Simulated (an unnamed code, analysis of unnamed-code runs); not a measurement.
## BaCd2P2 (P-3m1), nudged elastic band: V_Cd hop (3.2 Å) (q = −2)

Aim: the barrier of one jump in BaCd2P2 (P-3m1) at charge −2: V_Cd hop (3.2 Å). The model is a cell of 40 host atoms with 1 Cd taken out; Cd is the atom that moves.

Calculated with the unnamed code; plane-wave PAW DFT, PBEsol; nudged elastic band between two relaxed defect structures at fixed charge in a uniform background.

## Step 1: The starting structure

The cell holds 39 atoms: 8 Ba, 15 Cd and 16 P. Its edges and angles: a = 8.736 Å, b = 8.736 Å, c = 14.935 Å, α = 90.0°, β = 90.0°, γ = 120.0°. It derives from BaCd2P2 (space group P-3m1). Nearest the centre at fractional (0.500, 0.750, 0.750): Cd37 at 1.60 Å, P18 at 2.16 Å, P39 at 2.16 Å, Cd17 at 3.48 Å, Cd8 at 3.48 Å, Cd26 at 3.48 Å, Cd36 at 3.48 Å, P28 at 3.77 Å. The cell carries charge −2.

The cell's shortest repeat is 8.7 Å.

## Step 2: Relaxation of the start point, charge −2

A barrier is counted from a minimum, so both ends are relaxed first. Small random displacements break the symmetry of the ideal sites, so that the defect can distort if it gains by it. The charge of −2 is set by the electron count, and a uniform background keeps the cell neutral.

File qm2.start/input.yaml:

```yaml
crystal:
  lattice:
    - [8.73635088, 6.0e-08, 0.0]
    - [-4.36817549, 7.56590177, 0.0]
    - [0.0, 0.0, 14.93468606]
  atoms:
    - { symbol: Ba, position: [0.0, 0.0, 0.0] }
    - { symbol: Cd, position: [0.33333333, 0.16666667, 0.18433466] }
    - { symbol: Cd, position: [0.16666667, 0.33333333, 0.31566534] }
    - { symbol: P, position: [0.33333333, 0.16666667, 0.36741517] }
    - { symbol: P, position: [0.16666667, 0.33333333, 0.13258483] }
    - { symbol: Ba, position: [0.0, 0.0, 0.5] }
    - { symbol: Cd, position: [0.33333333, 0.16666667, 0.68433466] }
    - { symbol: Cd, position: [0.16666667, 0.33333333, 0.81566534] }
    - { symbol: P, position: [0.33333333, 0.16666667, 0.86741517] }
    - { symbol: P, position: [0.16666667, 0.33333333, 0.63258483] }
    - { symbol: Ba, position: [0.0, 0.5, 0.0] }
    - { symbol: Cd, position: [0.33333333, 0.66666667, 0.18433466] }
    - { symbol: Cd, position: [0.16666667, 0.83333333, 0.31566534] }
    - { symbol: P, position: [0.33333333, 0.66666667, 0.36741517] }
    - { symbol: P, position: [0.16666667, 0.83333333, 0.13258483] }
    - { symbol: Ba, position: [0.0, 0.5, 0.5] }
    - { symbol: Cd, position: [0.16666667, 0.83333333, 0.81566534] }
    - { symbol: P, position: [0.33333333, 0.66666667, 0.86741517] }
    - { symbol: P, position: [0.16666667, 0.83333333, 0.63258483] }
    - { symbol: Ba, position: [0.5, 0.0, 0.0] }
    - { symbol: Cd, position: [0.83333333, 0.16666667, 0.18433466] }
    - { symbol: Cd, position: [0.66666667, 0.33333333, 0.31566534] }
    - { symbol: P, position: [0.83333333, 0.16666667, 0.36741517] }
    - { symbol: P, position: [0.66666667, 0.33333333, 0.13258483] }
    - { symbol: Ba, position: [0.5, 0.0, 0.5] }
    - { symbol: Cd, position: [0.83333333, 0.16666667, 0.68433466] }
    - { symbol: Cd, position: [0.66666667, 0.33333333, 0.81566534] }
    - { symbol: P, position: [0.83333333, 0.16666667, 0.86741517] }
    - { symbol: P, position: [0.66666667, 0.33333333, 0.63258483] }
    - { symbol: Ba, position: [0.5, 0.5, 0.0] }
    - { symbol: Cd, position: [0.83333333, 0.66666667, 0.18433466] }
    - { symbol: Cd, position: [0.66666667, 0.83333333, 0.31566534] }
    - { symbol: P, position: [0.83333333, 0.66666667, 0.36741517] }
    - { symbol: P, position: [0.66666667, 0.83333333, 0.13258483] }
    - { symbol: Ba, position: [0.5, 0.5, 0.5] }
    - { symbol: Cd, position: [0.83333333, 0.66666667, 0.68433466] }
    - { symbol: Cd, position: [0.66666667, 0.83333333, 0.81566534] }
    - { symbol: P, position: [0.83333333, 0.66666667, 0.86741517] }
    - { symbol: P, position: [0.66666667, 0.83333333, 0.63258483] }
total_charge: -2
basis:
  ecutwfc: 420
  xc_grid: 2
hamiltonian:
  xc: pbesol
kpoints:
  mp_grid: { grid: [1, 1, 1], shift: [0.25, 0.25, 0.25] }
scf:
  occupations: { method: fixed }
  max_iter: 100
output:
  forces: true
relax:
  f_tol: 0.015
  max_steps: 70
  random_displacement: { amplitude: 0.03, seed: 8587 }
```

Command:

```
> dft run input.yaml --threads 4 --pin off --max-ram 7536MiB --backend cpu --events-out ev --progress --plain --runs-dir out
```

Numbers of over 12 decimals in the logs are rounded to 6 here.

What it wrote:

```text
[... repeated set-up lines and file paths are left out, and long positions are rounded to six places ...]
The last accepted step is kept in <dir> (removed where the run ends without a failure and the disk answers)
Engine: dft, x86_64-unknown-linux-gnu
Pseudopotentials: kind: paw
Pseudopotential: Ba, paw, valence charge 10, recommended cutoff 420 eV (normal), Ba.paw
Pseudopotential: Cd, paw, valence charge 20, recommended cutoff 420 eV (normal), Cd.paw
Pseudopotential: P, paw, valence charge 5, recommended cutoff 420 eV (normal), P.paw
Functional definition: PBEsol
  exchange = pbesol_x
  correlation = pbesol_c
Crystal: 39 atoms, lattice volume = 987.158 Å³
Basis set: ecut = 420 eV, 19339 PW (Γ), exchange–correlation on 120×120×200 points (8 copies of the dense FFT grid, shifted against one another)
Bands: 278, of which v1, the nominal top of the filled ones, is band 231 counted from 1 (230 counted from 0)
Symmetry: 1 space group operations
k-points: 1
Non-local potential: Ba, projectors of the file, l = 0: 3, l = 1: 2, l = 2: 2, l = 3: 2
Non-local potential: Cd, projectors of the file, l = 0: 3, l = 1: 2, l = 2: 2, l = 3: 1
Non-local potential: P, projectors of the file, l = 0: 2, l = 1: 2, l = 2: 2
PAW form: soft (Blöchl's): semilocal exchange-correlation on the pseudo side does not see the compensation charge
PAW frozen core: Ba, regenerated for the run's functional, and the local potential with it (the file was generated under x = pbe(κ = 0.804, μ = 0.219515), c = pbe(β = 0.066725))
PAW frozen core: Cd, regenerated for the run's functional, and the local potential with it (the file was generated under x = pbe(κ = 0.804, μ = 0.219515), c = pbe(β = 0.066725))
PAW frozen core: P, regenerated for the run's functional, and the local potential with it (the file was generated under x = pbe(κ = 0.804, μ = 0.219515), c = pbe(β = 0.066725))
PAW one-centre angular grid: Ba, 194 points (default); XC on 64 Gauss nodes
PAW one-centre angular grid: Cd, 590 points (default); XC on 64 Gauss nodes
PAW one-centre angular grid: P, 110 points (default); XC on 64 Gauss nodes
Initial density: superposition of atomic densities (neutral atoms scaled as one to the charged cell's electrons: chi_scale 0, normalization atom), corrected by the library's trained network
Initial wavefunctions: pseudopotential atomic-orbital guess
Functional: x = pbesol(κ = 0.804, μ = 0.123457), c = pbesol(β = 0.046)
SCF iter   1: F=—  HF=-181510.826757 eV  |F-HF|=—  |Δ(HF+E_count)|=         —  Δρ=2.37e-2  dr2=8.55e0  ethr=1.77e-3  ⟨swp⟩=6.0  Hψ=960  notcnv=0  defer=45
preconditioner: auto → Resta (q_TF=auto, 2.404 Å⁻¹)  ε∞=5.4  [insulator: Δε(μ)=1.715 eV  Ē_g=10.213 eV  n_scr=244 (ndim 8)  ℏωp=21.3 eV  f_vac=0.028  ε∞_Penn≈5.4]
SCF iter   2: F=—  HF=-181508.650953 eV  |F-HF|=—  |Δ(HF+E_count)|=    2.18e0  Δρ=4.58e-3  dr2=5.72e-1  ethr=1.77e-3  ⟨swp⟩=3.0  Hψ=444  notcnv=0  defer=43
SCF iter   3: F=—  HF=-181508.536454 eV  |F-HF|=—  |Δ(HF+E_count)|=   1.14e-1  Δρ=2.32e-3  dr2=1.10e-1  ethr=1.24e-4  ⟨swp⟩=4.0  Hψ=544  notcnv=0  defer=45
SCF iter   4: F=—  HF=-181508.516235 eV  |F-HF|=—  |Δ(HF+E_count)|=   2.02e-2  Δρ=6.63e-4  dr2=9.64e-3  ethr=2.39e-5  ⟨swp⟩=4.0  Hψ=372  notcnv=0  defer=45
SCF iter   5: F=—  HF=-181508.516088 eV  |F-HF|=—  |Δ(HF+E_count)|=   1.47e-4  Δρ=2.28e-4  dr2=2.44e-3  ethr=2.09e-6  ⟨swp⟩=3.0  Hψ=517  notcnv=0  defer=45
SCF iter   6: F=—  HF=-181508.516109 eV  |F-HF|=—  |Δ(HF+E_count)|=   2.08e-5  Δρ=1.42e-4  dr2=4.63e-4  ethr=5.28e-7  ⟨swp⟩=2.0  Hψ=514  notcnv=0  defer=45
SCF iter   7: F=—  HF=-181508.516125 eV  |F-HF|=—  |Δ(HF+E_count)|=   1.59e-5  Δρ=3.40e-5  dr2=2.04e-5  ethr=1.00e-7  ⟨swp⟩=3.0  Hψ=482  notcnv=0  defer=45
SCF iter   8: F=-181508.516139 eV  HF=-181508.516139 eV  |F-HF|=5.06e-8  |Δ(HF+E_count)|=   1.48e-5  Δρ=1.16e-5  dr2=2.74e-6  ethr=1.22e-9  ⟨swp⟩=6.0  Hψ=1201  notcnv=0
SCF 1 converged in 8 iterations: F = -181508.516139 eV  dr2 = 2.74e-6
  greatest PAW one-centre occupation: 1.000 electrons in one spin orbital (limit 2), on the Cd atom at site 21 (counted from 0), in its partial waves of l = 0
relax step   1: F+E_penalty+E_count = -181508.51613937 eV  Δ(F+E_penalty+E_count) = +0.000e0 eV  max|allowed force component| = 7.218e-1 eV/Å  Δτ_max = 0.0000 Å  (8 SCF iters, dr2 threshold 5.63e-6 eV, accepted)
[... the SCF cycles and remarks between the steps are left out from here to the last step ...]
relax step   2: F+E_penalty+E_count = -181509.05295765 eV  Δ(F+E_penalty+E_count) = -5.368e-1 eV  max|allowed force component| = 5.127e-1 eV/Å  Δτ_max = 0.1971 Å  (7 SCF iters, dr2 threshold 3.26e-5 eV, accepted)
relax step   3: F+E_penalty+E_count = -181509.05414407 eV  Δ(F+E_penalty+E_count) = -1.186e-3 eV  max|allowed force component| = 3.830e-1 eV/Å  Δτ_max = 0.1315 Å  (6 SCF iters, dr2 threshold 1.64e-5 eV, accepted)
relax step   4: F+E_penalty+E_count = -181509.17375959 eV  Δ(F+E_penalty+E_count) = -1.196e-1 eV  max|allowed force component| = 7.203e-2 eV/Å  Δτ_max = 0.0917 Å  (5 SCF iters, dr2 threshold 7.40e-5 eV, accepted)
relax step   5: F+E_penalty+E_count = -181509.17825137 eV  Δ(F+E_penalty+E_count) = -4.492e-3 eV  max|allowed force component| = 3.547e-2 eV/Å  Δτ_max = 0.0235 Å  (6 SCF iters, dr2 threshold 3.24e-7 eV, accepted)
SCF iter   1: F=—  HF=-181509.179778 eV  |F-HF|=—  |Δ(HF+E_count)|=         —  Δρ=2.36e-4  dr2=1.54e-3  ethr=3.05e-6  ⟨swp⟩=6.0  Hψ=502  notcnv=0  defer=45
SCF iter   2: F=—  HF=-181509.179488 eV  |F-HF|=—  |Δ(HF+E_count)|=   2.90e-4  Δρ=1.04e-4  dr2=2.39e-4  ethr=3.33e-7  ⟨swp⟩=2.0  Hψ=451  notcnv=0  defer=45
SCF iter   3: F=—  HF=-181509.179437 eV  |F-HF|=—  |Δ(HF+E_count)|=   5.09e-5  Δρ=2.98e-5  dr2=1.36e-5  ethr=5.17e-8  ⟨swp⟩=2.0  Hψ=401  notcnv=0  defer=45
SCF iter   4: F=—  HF=-181509.179427 eV  |F-HF|=—  |Δ(HF+E_count)|=   9.97e-6  Δρ=9.01e-6  dr2=2.54e-6  ethr=2.95e-9  ⟨swp⟩=3.0  Hψ=478  notcnv=0  defer=45
SCF iter   5: F=—  HF=-181509.179427 eV  |F-HF|=—  |Δ(HF+E_count)|=   2.14e-7  Δρ=3.02e-6  dr2=3.38e-7  ethr=5.50e-10  ⟨swp⟩=3.0  Hψ=292  notcnv=0  defer=45
SCF iter   6: F=-181509.179427 eV  HF=-181509.179427 eV  |F-HF|=3.52e-9  |Δ(HF+E_count)|=   4.57e-9  Δρ=1.33e-6  dr2=2.62e-8  ethr=2.16e-11  ⟨swp⟩=5.0  Hψ=990  notcnv=0
SCF 6 converged in 6 iterations: F = -181509.179427 eV  dr2 = 2.62e-8
relax step   6: F+E_penalty+E_count = -181509.17942664 eV  Δ(F+E_penalty+E_count) = -1.175e-3 eV  max|allowed force component| = 6.468e-3 eV/Å  Δτ_max = 0.0080 Å  (6 SCF iters, accepted)
SCF converged after 6 iterations
Free energy (F): -181509.179427 eV
Harris-Foulkes:  -181509.179427 eV  (|F-HF|=3.52e-9)
Internal energy: -181509.179427 eV  (E = F + TS)
E sigma→0 (E₀):  -181509.179427 eV
Fermi energy:    9.161351 eV
--- Per-component energies (eV) ---
  E_band       = -7263.974559
  E_kinetic    = 10064.585349
  E_local      = -67754.074688  (includes V_loc(G=0)·N_el)
  E_nonlocal   = 1554.543460
  E_hartree    = 31386.259489
  E_xc         = -4971.360053
  E_vxc        = -5409.285303  (∫ρ·V_xc dr)
  E_paw        = -110186.592495  (= ΣΔE_a)
  E_vpaw       = -8492.259516  (= ΣTr[D̂ρ^β])
  E_aug_tail   = 0.000211  (compensation charges beyond the density's cutoff)
  E_ewald      = -41609.619097
  E_core_change = 7.078398  (= ΣΔE_core)
  E_smearing   = -0.000000  (= −TS)
  E_closure    = 0.000000  (closes the sum)
  E_deformation_potential = -31.501859  (in the stress; not in F)
  Σ components = -181509.179427   (vs F -181509.179427, Δ=0.00e0)
--- Forces (eV/Å), atoms counted from 1 ---
  atom   1  Ba     0.00004596    -0.00013503    -0.00646752
  atom   2  Cd    -0.00150306    -0.00089850    -0.00080182
  atom   3  Cd     0.00015740    -0.00069550    -0.00125861
  atom   4  P     -0.00085906    -0.00205147     0.00200069
  atom   5  P      0.00140373    -0.00018267     0.00224812
  atom   6  Ba     0.00151240    -0.00000321    -0.00299954
  atom   7  Cd     0.00075842     0.00031132    -0.00265066
  atom   8  Cd     0.00439547     0.00034408    -0.00029178
  atom   9  P     -0.00522716     0.00380991     0.00248257
  atom  10  P      0.00035669     0.00349799     0.00069313
  atom  11  Ba     0.00003666     0.00065399    -0.00243801
  atom  12  Cd     0.00091497    -0.00004577    -0.00134835
  atom  13  Cd     0.00104072    -0.00053920    -0.00132183
  atom  14  P      0.00095601    -0.00104117     0.00061045
  atom  15  P      0.00126301    -0.00086442     0.00316919
  atom  16  Ba    -0.00347311    -0.00116700    -0.00147973
  atom  17  Cd    -0.00085427     0.00038162    -0.00201430
  atom  18  P      0.00294776    -0.00144562     0.00507868
  atom  19  P     -0.00088268     0.00166420     0.00059478
  atom  20  Ba     0.00034181    -0.00126030    -0.00080139
  atom  21  Cd    -0.00089858    -0.00049995     0.00053740
  atom  22  Cd    -0.00143278    -0.00015352    -0.00067508
  atom  23  P      0.00152174    -0.00228565     0.00180155
  atom  24  P      0.00138421    -0.00144434     0.00404089
  atom  25  Ba     0.00008569     0.00334107    -0.00380513
  atom  26  Cd     0.00230779    -0.00071501     0.00046029
  atom  27  Cd    -0.00147145     0.00092465     0.00063074
  atom  28  P      0.00069343    -0.00004596     0.00181251
  atom  29  P     -0.00047257     0.00126375    -0.00165415
  atom  30  Ba    -0.00053707     0.00070832    -0.00088998
  atom  31  Cd     0.00123637     0.00023268    -0.00071955
  atom  32  Cd     0.00208218    -0.00136947    -0.00136588
  atom  33  P      0.00011010     0.00097492     0.00153929
  atom  34  P     -0.00073296    -0.00145396     0.00219377
  atom  35  Ba     0.00037236     0.00077562     0.00159733
  atom  36  Cd    -0.00171679    -0.00071064    -0.00161102
  atom  37  Cd    -0.00010490    -0.00163970    -0.00058563
  atom  38  P     -0.00375183     0.00269417     0.00285828
  atom  39  P     -0.00200575    -0.00092660     0.00084290
  max |Σ_I F_I| component: 1.26e-5 eV/Å
--- Relaxed structure (6 steps of the walk, 6 accepted, 0 SCFs on fresh bases) ---
  F+E_penalty+E_count = -181509.17942664 eV   max|allowed force component| = 6.468e-3 eV/Å
  atoms:
    - { symbol: Ba, position: [0.000401, 0.001608, -0.006150] }
    - { symbol: Cd, position: [0.333636, 0.166168, 0.183953] }
    - { symbol: Cd, position: [0.166750, 0.333404, 0.319311] }
    - { symbol: P, position: [0.336357, 0.165733, 0.367050] }
    - { symbol: P, position: [0.164666, 0.334071, 0.134859] }
    - { symbol: Ba, position: [-0.000270, -4.183454232498311e-6, 0.506293] }
    - { symbol: Cd, position: [0.324327, 0.163512, 0.680730] }
    - { symbol: Cd, position: [0.177797, 0.356066, 0.808804] }
    - { symbol: P, position: [0.334429, 0.164142, 0.864135] }
    - { symbol: P, position: [0.171409, 0.342941, 0.634368] }
    - { symbol: Ba, position: [-0.000530, 0.501544, -0.002604] }
    - { symbol: Cd, position: [0.333779, 0.666187, 0.182463] }
    - { symbol: Cd, position: [0.167323, 0.834724, 0.319382] }
    - { symbol: P, position: [0.336359, 0.665839, 0.365381] }
    - { symbol: P, position: [0.164723, 0.835358, 0.134924] }
    - { symbol: Ba, position: [0.007850, 0.502726, 0.508603] }
    - { symbol: Cd, position: [0.177560, 0.824756, 0.808994] }
    - { symbol: P, position: [0.335445, 0.666253, 0.875883] }
    - { symbol: P, position: [0.164082, 0.835376, 0.634166] }
    - { symbol: Ba, position: [0.500329, 0.001903, -0.002524] }
    - { symbol: Cd, position: [0.833719, 0.166228, 0.183949] }
    - { symbol: Cd, position: [0.667642, 0.334408, 0.320432] }
    - { symbol: P, position: [0.835410, 0.166730, 0.367429] }
    - { symbol: P, position: [0.665036, 0.334777, 0.135265] }
    - { symbol: Ba, position: [0.497455, -0.007533, 0.508681] }
    - { symbol: Cd, position: [0.839911, 0.159655, 0.679940] }
    - { symbol: Cd, position: [0.668360, 0.333985, 0.816604] }
    - { symbol: P, position: [0.838037, 0.164125, 0.863512] }
    - { symbol: P, position: [0.665383, 0.334268, 0.637026] }
    - { symbol: Ba, position: [0.500664, 0.500665, -0.003056] }
    - { symbol: Cd, position: [0.833752, 0.666286, 0.183936] }
    - { symbol: Cd, position: [0.668680, 0.835448, 0.319321] }
    - { symbol: P, position: [0.836247, 0.665642, 0.367019] }
    - { symbol: P, position: [0.665883, 0.835202, 0.134821] }
    - { symbol: Ba, position: [0.500309, 0.499604, 0.506197] }
    - { symbol: Cd, position: [0.835883, 0.675094, 0.680803] }
    - { symbol: Cd, position: [0.646064, 0.824329, 0.809065] }
    - { symbol: P, position: [0.837796, 0.667943, 0.864088] }
    - { symbol: P, position: [0.656170, 0.828062, 0.634542] }
```

Elapsed: 22 s, on 4 threads of AMD EPYC 9R45, shared host; peak memory 1.7 GiB; 82 s of CPU time.

Relaxation path:

| step | energy less that of the first step (eV) | largest force component (eV/Å) |
| --- | --- | --- |
| 1 | 0.0000 | 0.7218 |
| 2 | -0.5368 | 0.5127 |
| 3 | -0.5380 | 0.3830 |
| 4 | -0.6576 | 0.0720 |
| 5 | -0.6621 | 0.0355 |
| 6 | -0.6633 | 0.0065 |

The atoms that moved most (Å, from the sites as typed, ahead of the random displacement, the mean shift of all atoms taken out):

| atom | dx | dy | dz | length |
| --- | --- | --- | --- | --- |
| Cd8 | -0.005 | 0.169 | -0.107 | 0.200 |
| Cd37 | -0.144 | -0.071 | -0.103 | 0.191 |
| Cd17 | 0.129 | -0.068 | -0.104 | 0.179 |
| Ba25 | 0.007 | -0.060 | 0.125 | 0.139 |
| Ba16 | 0.053 | 0.018 | 0.124 | 0.136 |
| Cd26 | 0.085 | -0.056 | -0.070 | 0.123 |
| P18 | 0.017 | -0.006 | 0.122 | 0.123 |
| Ba1 | -0.007 | 0.009 | -0.096 | 0.097 |

The relaxed structure:

```xyz
39
Lattice="8.7364 0.0000 0.0000 -4.3682 7.5659 0.0000 0.0000 0.0000 14.9347" Properties=species:S:1:pos:R:3 pbc="T T T"
Ba   -0.0035    0.0122   -0.0918
Cd    2.1889    1.2572    2.7473
Cd    0.0004    2.5225    4.7688
P     2.2146    1.2539    5.4818
P    -0.0207    2.5275    2.0141
Ba   -0.0023    0.0000    7.5613
Cd    2.1192    1.2371   10.1665
Cd   -0.0021    2.6940   12.0792
P     2.2047    1.2419   12.9056
P    -0.0005    2.5947    9.4741
Ba   -2.1955    3.7946   -0.0389
Cd    0.0060    5.0403    2.7250
Cd   -2.1844    6.3154    4.7699
P     0.0300    5.0377    5.4569
P    -2.2099    6.3202    2.0151
Ba   -2.1274    3.8036    7.5958
Cd   -2.0515    6.2400   12.0821
P     0.0203    5.0408   13.0810
P    -2.2156    6.3204    9.4711
Ba    4.3627    0.0144   -0.0377
Cd    6.5576    1.2577    2.7472
Cd    4.3720    2.5301    4.7855
P     6.5701    1.2615    5.4874
P     4.3476    2.5329    2.0201
Ba    4.3788   -0.0570    7.5970
Cd    6.6404    1.2079   10.1547
Cd    4.3801    2.5269   12.1957
P     6.6045    1.2418   12.8963
P     4.3529    2.5290    9.5138
Ba    2.1870    3.7880   -0.0456
Cd    4.3735    5.0411    2.7470
Cd    2.1924    6.3209    4.7690
P     4.3981    5.0362    5.4813
P     2.1691    6.3191    2.0135
Ba    2.1885    3.7800    7.5599
Cd    4.3536    5.1077   10.1676
Cd    2.0434    6.2368   12.0831
P     4.4016    5.0536   12.9049
P     2.1154    6.2650    9.4767
```

Neighbours of Cd37 at the end:

| atom | distance (Å) |
| --- | --- |
| P18 | 2.553 |
| P39 | 2.608 |
| P28 | 2.703 |
| P38 | 2.763 |
| Cd26 | 3.195 |
| Cd36 | 3.206 |
| Ba30 | 3.727 |
| Ba20 | 3.731 |

Read from the output:

```yaml
free_energy: -181509.1794 eV
r_m_s_move_of_the_farther_half_of_the_atoms: 0.05355 Å
largest_move_from_the_ideal_geometry_of_this_structure_a_common_shift_of_the_far_atoms_taken_out: 0.2097 Å
```

The relaxation gained 0.663 eV and ended with a largest force component of 0.0065 eV/Å.

(Continued in part 2 of 3.)

[Logs are printed without paths, hosts, clocks, repeated set-up lines and the standing remarks that a program may print on its own settings, such as how far it seeks lower states.]

[Hosts, paths, dates, database ids (printed as entryN), source tags and the programs' standing remarks are cut or masked in the printed files.]
